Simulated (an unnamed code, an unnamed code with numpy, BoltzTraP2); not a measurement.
# SrWO4 (Scheelite): Seebeck coefficient, 300 K against p-type doping, fitted and tested on a withheld row

The database entry behind the starting cell lists a pressure of 0.2 GPa, so it need not match the best structure at ambient conditions.

System: SrWO4 (Scheelite), 2 Sr, 2 W and 8 O in the cell, space group I4_1/a. Cell as run: a = 7.063, b = 7.063, c = 7.063 Å, angles 135.1, 135.1, 65.3°, 12 atoms. From the study “SrWO4 (Scheelite): band edges, effective masses and transport”.

Method: DFT PBEsol, scalar-relativistic, plane waves, PAW (unnamed code). Settings shared by all rows: cutoff 420 eV, Gaussian occupations. Semilocal functionals usually give gaps that are too small, and light masses that are too light along with them. Spin–orbit coupling is left out, which can shift and split bands of the heavier elements.

Boltzmann transport in rigid bands with a constant relaxation time, without phonon drag. Mean of the diagonal.

The table, with one value held back:

| p-type doping (cm⁻³) | Seebeck coefficient, 300 K (μV/K) |
| --- | --- |
| 1.000e17 | 925.9 |
| 1.000e18 | 727.5 |
| 3.000e18 | 632.9 |
| 1.000e19 | 529.3 |
| 3.000e19 | 435.2 |
| 1.000e20 | ? |
| 3.000e20 | 243.9 |
| 1.000e21 | 155.0 |

What Seebeck coefficient, 300 K should the row at p-type doping = 1.000e20 cm⁻³ hold? Fit a suitable law to the other rows.

**Law.** For a non-degenerate semiconductor the Seebeck coefficient moves by (k/e) ln 10 = 198 μV/K for each decade of carriers, a straight line in log10 n. Only rows with |S| over 200 μV/K (a picked bound, near the onset of degeneracy) and past any maximum of |S| are used. In symbols, S = c0 + c1 log10 n, with Seebeck coefficient, 300 K in μV/K.

**Fit.** Least squares on 6 rows: the means are 18.7385 for log10 n and 582.45 for the value; the sums about the means are Sxx = 7.27229 and Sxy = -1428.61. So c1 = Sxy/Sxx = -196.446 and c0 = 582.45 − c1 × 18.7385 = 4263.55.

| p-type doping (cm⁻³) | log10 n | computed | fit | computed − fit |
| --- | --- | --- | --- | --- |
| 1.000e17 | 17 | 925.9 | 923.97 | 1.93 |
| 1.000e18 | 18 | 727.5 | 727.52 | -0.02 |
| 3.000e18 | 18.477 | 632.9 | 633.82 | -0.92 |
| 1.000e19 | 19 | 529.3 | 531.08 | -1.78 |
| 3.000e19 | 19.477 | 435.2 | 437.37 | -2.17 |
| 3.000e20 | 20.477 | 243.9 | 240.93 | 2.97 |

The slope is -196 μV/K a decade, 99 % of the non-degenerate 198.

**Prediction.** At p-type doping = 1.000e20 cm⁻³, log10 n = 20, so the law predicts 334.63 μV/K. The computed value is 333.4 μV/K, 1.23 below the prediction (0.4 % of it). The row lies between fitted rows, so this is an interpolation. The miss is smaller than the rms residual of the fit, 1.88.

Measured cost of this study's runs, whether or not they are used above (PBEsol, SrWO4, 12 atoms), all on 4 threads of Intel Xeon at 2.50GHz (Skylake/Cascade Lake), shared host:

| program | run | k-mesh | cutoff | dense mesh | runs | wall time |
| --- | --- | --- | --- | --- | --- | --- |
| unnamed code | SCF | 6×6×6 | 420 eV | – | 1 | 13 s |
| unnamed code | relaxation of atoms | 6×6×6 | 420 eV | – | 1 | 72 s |
| unnamed code | SCF, dense-mesh levels and bands, from a saved state | 6×6×6 | 420 eV | 10×10×10 | 1 | 44 s |
| unnamed code | SCF and states at listed k-points, from a saved state | 6×6×6 | 420 eV | – | 3 | 14 to 41 s each |
| BoltzTraP2 | BoltzTraP2 interpolation and integration | – | – | 10×10×10 | 1 | 14 s |

Each time is that of one step. Some steps read the files of earlier runs, which need not all be listed here.

[Hosts, paths, dates, database ids (printed as entryN), source tags and the programs' standing remarks are cut or masked in the printed files.]
